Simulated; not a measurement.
# Levels of theory for the phonons of ZrC (Fm-3m), part 3 of 3

Wanted: the same phonon run on ZrC (Fm-3m) at several levels of theory.

DFT PBEsol, scalar-relativistic, plane waves, PAW (the session's first sound run).

So far. Step 13 (Phonons at this level, cutoff 420 eV, level PBE+D3(BJ) …): The highest optical mode at the zone centre (no LO-TO term) is 439.9 cm⁻¹, -4.2 cm⁻¹ against the base run, at a volume +0.3 % from the base. Acoustic zeros apart, the lowest mode solved is real, 189 cm⁻¹. Step 14 (Relaxation at the next level, cutoff 420 eV, level …): The volume is 13.25 Å³/atom, +4.1 % against the base level.

The database entry behind the starting cell differs from later determinations by our own check (an axis about 0.7 % long against later determinations), so it need not match the best structure at ambient conditions.

## 15. Phonons at this level, cutoff 420 eV, level RPBE, PAW

Level of this step: DFT RPBE, scalar-relativistic, plane waves, PAW.

Phonons at this level's own cell.

Contents of input.yaml:

```yaml
crystal:
  lattice:
    - [0.0, 2.366186371, 2.366186371]
    - [2.366186371, 0.0, 2.366186371]
    - [2.366186371, 2.366186371, 0.0]
  atoms:
    - { symbol: Zr, position: [0.5, 0.5, 0.5] }
    - { symbol: C, position: [0.0, 0.0, 0.0] }
kpoints:
  mp_grid: { grid: [16, 16, 16] }
hamiltonian:
  xc: rpbe
scf:
  occupations: { method: methfessel_paxton, width: 0.15 }
output:
  eigenvalues: true
phonons:
  method: dfpt
  qmesh: [2, 2, 2]
  temperatures: { t_max: 1000, t_step: 50 }
  qpath:
    path:
      - [[0.0, 0.0, 0.0], [0.5, 0.0, 0.5], [0.625, 0.25, 0.625]]
      - [[0.375, 0.375, 0.75], [0.0, 0.0, 0.0], [0.5, 0.5, 0.5], [0.5, 0.25, 0.75], [0.5, 0.0, 0.5]]
    npoints: 10
```

The run is started by

```bash
dft run input.yaml --threads 4 --pin off --max-ram 7168MiB --backend cpu --events-out ev --progress --plain --runs-dir out
```

Numbers of over 12 decimals in the logs are rounded to 6 here.

What it wrote:

```text
[...]
Crystal: 2 atoms, lattice volume = 26.496 Å³
Basis set: ecut = 420 eV, 531 PW (Γ), exchange–correlation on 48×48×48 points (8 copies of the dense FFT grid, shifted against one another)
Bands: 12, of which v1, the nominal top of the filled ones, is band 8 counted from 1 (7 counted from 0)
Symmetry: 48 space group operations
k-points: 145 of 4096
[...]
k-point 144: bands = [... 4 lower, 5.1569, 12.0304, 12.2885, 12.2885, 17.8633, 17.8633, 20.1542, 21.4551]
[...]
ASR residual: 2.701e-4 → 0.000e0 eV/Å²; symmetrization residual: 8.297e-7 eV/Å²
  ASR residual per site (eV/Å²): 2.70e-4 2.92e-5
  Γ frequencies (cm⁻¹): 0.00 0.00 0.00 406.50 406.50 406.50
--- Phonons (arbitrary-q DFPT): 3 irreducible q on the 2×2×2 mesh ---
[...]
interpolated dispersion: 62 rows × 6 modes
[...]
[key lines of the parts left out:]
SCF converged after 7 iterations
Free energy (F): -4444.563452 eV
Fermi energy:    14.615316 eV
```

Run time: 39 s. Hardware: 4 threads of Arm Neoverse V1, shared host; peak memory 1.1 GiB.

The highest optical mode at the zone centre (no LO-TO term) is 406.5 cm⁻¹, -37.6 cm⁻¹ against the base run, at a volume +4.1 % from the base. Acoustic zeros apart, the lowest mode solved is real, 174 cm⁻¹.

## 16. The series together

Times are for 4 threads of Arm Neoverse V1, shared host. The runs compared:

```csv
no.,level,highest optical mode at the zone centre (no LO-TO term) (cm⁻¹),volume per atom (Å³),time,memory (GiB)
1,"PBEsol, PAW",444.1,12.72,36 s,1.1
2,"LDA, PAW",451.9,12.50,37 s,1.1
3,"PBE, PAW",418.5,13.05,39 s,1.2
4,"BLYP, NC",374.8,13.54,1.8 min,2.9
5,"PBE+D3(BJ), PAW",439.9,12.75,37 s,1.1
6,"RPBE, PAW",406.5,13.25,39 s,1.1
```

The runs together. Table of phonon density of states by wavenumber; read off at these points; values in 1/cm⁻¹/cell:

| wavenumber (cm⁻¹) | PBEsol, PAW | LDA, PAW | PBE, PAW | BLYP, NC | PBE+D3(BJ), PAW | RPBE, PAW |
| --- | --- | --- | --- | --- | --- | --- |
| 50.0 | 2.6e-4 | 2.4e-4 | 2.8e-4 | 3.4e-4 | 2.5e-4 | 3.0e-4 |
| 100.0 | 0.00137 | 0.00128 | 0.00160 | 0.00220 | 0.00136 | 0.00176 |
| 150.0 | 0.0057 | 0.00507 | 0.00769 | 0.0148 | 0.00579 | 0.00925 |
| 185.0 | 0.0224 | 0.0172 | 0.032 | 0.0314 | 0.0240 | 0.0311 |
| 200.0 | 0.0320 | 0.031 | 0.0300 | 0.0199 | 0.0316 | 0.0275 |
| 250.0 | 0.0118 | 0.0136 | 0.0150 | 0.0191 | 0.0116 | 0.0170 |
| 265.0 | 0.0215 | 0.00999 | 0.0177 | 0.0136 | 0.0202 | 0.0167 |
| 300.0 | 0.00859 | 0.0101 | 0.00653 | 0.00372 | 0.00886 | 0.00541 |
| 350.0 | 0 | 0 | 0 | 0 | 0 | 0 |
| 400.0 | 0 | 0 | 0 | 0.00298 | 0 | 9.5e-5 |
| 450.0 | 0.00173 | 5.4e-4 | 0.00696 | 0.0345 | 0.0023 | 0.0151 |
| 485.0 | 0.0229 | 0.0112 | 0.0422 | 0.0180 | 0.0226 | 0.0229 |
| 500.0 | 0.0417 | 0.0364 | 0.0219 | 0.0170 | 0.0404 | 0.0211 |
| 550.0 | 0.0181 | 0.0202 | 0.0138 | 0.0110 | 0.0177 | 0.0113 |
| 600.0 | 0.00872 | 0.0103 | 0.00584 | 0.00395 | 0.00920 | 0.00480 |
| 650.0 | 0.00226 | 0.00316 | 7.8e-4 | - | 0.00260 | - |

The runs together, line C_V. The C_V by temperature; values in J/mol-atom/K:

```csv
temperature (K),"PBEsol, PAW","LDA, PAW","PBE, PAW","BLYP, NC","PBE+D3(BJ), PAW","RPBE, PAW"
0,0,0,0,0,0,0
50,1.25,1.18,1.44,1.79,1.26,1.55
100,6.20,6.01,6.58,7.23,6.19,6.80
150,10.7,10.5,11.2,11.8,10.7,11.4
200,14.3,14.1,14.7,15.4,14.3,15.0
250,16.9,16.7,17.3,17.8,16.9,17.5
300,18.8,18.6,19.1,19.5,18.8,19.3
350,20.1,20.0,20.4,20.7,20.1,20.5
400,21.1,21.0,21.3,21.6,21.1,21.4
450,21.8,21.7,22.0,22.2,21.8,22.1
500,22.3,22.3,22.5,22.7,22.3,22.6
550,22.8,22.7,22.9,23.1,22.7,23.0
600,23.1,23.0,23.2,23.3,23.1,23.2
650,23.3,23.3,23.4,23.6,23.3,23.5
700,23.5,23.5,23.6,23.7,23.5,23.7
750,23.7,23.7,23.8,23.9,23.7,23.8
800,23.9,23.8,23.9,24.0,23.9,24.0
850,24.0,23.9,24.0,24.1,24.0,24.1
900,24.1,24.1,24.1,24.2,24.1,24.2
950,24.2,24.1,24.2,24.3,24.2,24.2
1000,24.2,24.2,24.3,24.3,24.2,24.3
```

## 17. The ladder

All rungs together, with their cost.

Cost is the CPU time of the rung's last relaxation and its phonon run. Ladder, by row:

```
          level  volume (Å³/atom)  gap on mesh (eV)  highest optical mode at Γ (cm⁻¹)  lowest solved mode, acoustic zeros apart (cm⁻¹)  highest frequency (cm⁻¹)  zero-point energy (eV/cell)  mean ε∞  core-minutes
    PBEsol, PAW             12.72                 0                             444.1                                            189.5                     665.7                       0.1399        –           2.5
       LDA, PAW              12.5                 0                             451.9                                            193.8                       676                       0.1424        –           2.7
       PBE, PAW             13.05                 0                             418.5                                            179.5                     653.2                       0.1352        –           2.8
       BLYP, NC             13.54                 0                             374.8                                            162.6                     639.1                       0.1284        –             8
PBE+D3(BJ), PAW             12.75                 0                             439.9                                            188.5                     670.1                       0.1402        –           2.5
      RPBE, PAW             13.25                 0                             406.5                                            174.4                     644.8                       0.1326        –           2.8
```

## 18. Summary of results

```
highest optical mode at the zone centre (no LO-TO term), PBEsol, PAW     : 444 cm⁻¹
highest optical mode at the zone centre (no LO-TO term), LDA, PAW        : 452 cm⁻¹
highest optical mode at the zone centre (no LO-TO term), PBE, PAW        : 419 cm⁻¹
highest optical mode at the zone centre (no LO-TO term), BLYP, NC        : 375 cm⁻¹
highest optical mode at the zone centre (no LO-TO term), PBE+D3(BJ), PAW : 440 cm⁻¹
highest optical mode at the zone centre (no LO-TO term), RPBE, PAW       : 406 cm⁻¹
```

In words: Across the rungs the highest optical mode at the zone centre (no LO-TO term) spans 375 cm⁻¹ (BLYP, NC) to 452 cm⁻¹ (LDA, PAW), a spread of 17.4 % of the base value, while the cell spans 12.50 (LDA, PAW) to 13.54 Å³/atom (BLYP, NC). Rung by rung, a larger cell goes with a softer mode, which suggests that volume drives much of the spread. The phonon runs cost from 2.3 min (PBEsol, PAW) to 6.9 min (BLYP, NC) of CPU time. With no gap, or one that is small against the smearing, the frequencies hang on the k mesh and the smearing, most of all near Kohn anomalies. A phonon run warned that its eigensolver left some bands unconverged in a pass. In the phonons the program treats the change of the C6 weights of the dispersion term with coordination only in part. These are harmonic frequencies at zero temperature: anharmonic shifts, linewidths and thermal expansion are left out.

[Logs are printed without paths, hosts, clocks, repeated set-up lines and the standing remarks that a program may print on its own settings, such as how far it seeks lower states.]

[Hosts, paths, dates, database ids (printed as entryN), source tags and the programs' standing remarks are cut or masked in the printed files.]
